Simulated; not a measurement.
Planning a run of the program on FeS2 (Marcasite). The input:

```yaml
crystal:
  lattice:
    - [4.4387934642, 0.0, 0.0]
    - [0.0, 5.409179522, 0.0]
    - [0.0, 0.0, 3.3898369226]
  atoms:
    - { symbol: Fe, position: [0.0, 0.0, 0.0] }
    - { symbol: Fe, position: [0.5, 0.5, 0.5] }
    - { symbol: S, position: [0.206272532, 0.3751739967, 0.0] }
    - { symbol: S, position: [0.793727468, 0.6248260033, 0.0] }
    - { symbol: S, position: [0.706272532, 0.1248260033, 0.5] }
    - { symbol: S, position: [0.293727468, 0.8751739967, 0.5] }
kpoints:
  mp_grid: { grid: [4, 4, 4] }
  band_path:
    path:
      - [0.0, 0.0, 0.0]
      - [0.5, 0.0, 0.0]
      - [0.5, 0.5, 0.0]
      - [0.0, 0.5, 0.0]
      - [0.0, 0.0, 0.5]
      - [0.5, 0.0, 0.5]
      - [0.5, 0.5, 0.5]
      - [0.0, 0.5, 0.5]
      - [0.4, 0.0, 0.0]
      - [0.0, -0.5, 0.375]
    npoints: 1
hamiltonian:
  xc: hse06
scf:
  occupations: { method: fixed }
  n_extra_bands: 6
output:
  eigenvalues: true
```

```sh
dft run input.yaml --threads 3 --pin off --max-ram 92160MiB --backend cuda --events-out ev --progress --plain --runs-dir out --devices 1 --max-vram 13GiB
```

Question: Estimate wall time and host memory on 1 × NVIDIA H100 80GB HBM3 (shared by 6 runs) with 3 threads of AMD EPYC 7R13 (Zen 3), shared host.

It took 38 s; on shared hardware allow 19 s to 76 s. Peak host memory was 1.4 GiB. The sizes that set the cost: 1603 plane waves a state, 27 irreducible k points and 21 SCF cycles.

Exact exchange couples every pair of k points and filled bands, so it costs far more than a semilocal run.

[Paths, hosts, dates, memory and timing lines, banners, echoed tables and standing remarks are left out of the program output.]

[Logs are printed without paths, hosts, clocks, repeated set-up lines and the standing remarks that a program may print on its own settings, such as how far it seeks lower states.]

[Runs of the session that timed out or met a known fault of the program may be left out.]

[Cells called generated may have been cut or substituted from an entry of the Crystallography Open Database or the Materials Project.]

[Hosts, paths, dates, database ids (printed as entryN), source tags and the programs' standing remarks are cut or masked in the printed files.]
